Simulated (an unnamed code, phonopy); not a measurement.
# MgS (Niningerite): free energy at 300 K against volume, fitted and tested on a withheld row

System: MgS (Niningerite), 1 Mg and 1 S in the cell, space group Fm-3m. From the study “MgS (Niningerite, Fm-3m): thermal expansion from first principles”.

Method: DFT PBEsol, scalar-relativistic, plane waves, PAW (unnamed code).

Computed values, one withheld:

```csv
volume (Å³/atom),free energy at 300 K (meV/atom)
17.398,4.41
17.66,3.24
17.929,3.86
18.2,?
18.476,10.26
```

Q: What free energy at 300 K should the row at volume = 18.2 Å³/atom hold? Fit a suitable law to the other rows.

**Law.** Energy against volume follows the Birch–Murnaghan form, which is a polynomial in the Eulerian strain: second order (which fixes B′ at 4), a parabola in t = (V/17.929)^(−2/3) − 1. In symbols, E = c0 + c1 t + c2 t², with free energy at 300 K in meV/atom.

**Fit.** Least squares on 4 rows gives c0 = 3.8596, c1 = -149.531 and c2 = 8728.46.

```csv
volume (Å³/atom),t,computed,fit,computed − fit
17.398,0.020245,4.41,4.410,0.000
17.66,0.010129,3.24,3.241,-0.001
17.929,0,3.86,3.860,0.000
18.476,-0.019836,10.26,10.260,0.000
```

The slope vanishes at t = 0.008566, so the minimum lies at V = 17.929 × (1 + t)^(−3/2) = 17.7 Å³/atom. There B = V d²E/dV² = (4/9)(1 + t)² (d²E/dt²) / V = 71.4 GPa.

**Prediction.** At volume = 18.2 Å³/atom, t = -0.0099515, so the law predicts 6.212 meV/atom. The computed value is 6.23 meV/atom, 0.018 above the prediction. The row lies between fitted rows, so this is an interpolation.

Measured cost of this study's runs, whether or not they are used above (unnamed code, PBEsol, MgS, 2 atoms), all on 4 threads of Arm Neoverse V1, shared host:

| run | k-mesh | cutoff | q-mesh | runs | wall time |
| --- | --- | --- | --- | --- | --- |
| SCF | 6×6×6 | 420 eV | – | 1 | 0.37 s |
| cell relaxation | 8×8×8 | 420 eV | – | 2 | 0.82 to 1.4 s each |
| DFPT phonons and thermal expansion | 8×8×8 | 487.2 eV | 4×4×4 | 1 | 6.7 min |

[Logs are printed without paths, hosts, clocks, repeated set-up lines and the standing remarks that a program may print on its own settings, such as how far it seeks lower states.]

[Hosts, paths, dates, database ids (printed as entryN), source tags and the programs' standing remarks are cut or masked in the printed files.]

[A step with changed settings may run another functional than the one named; its input shows which.]
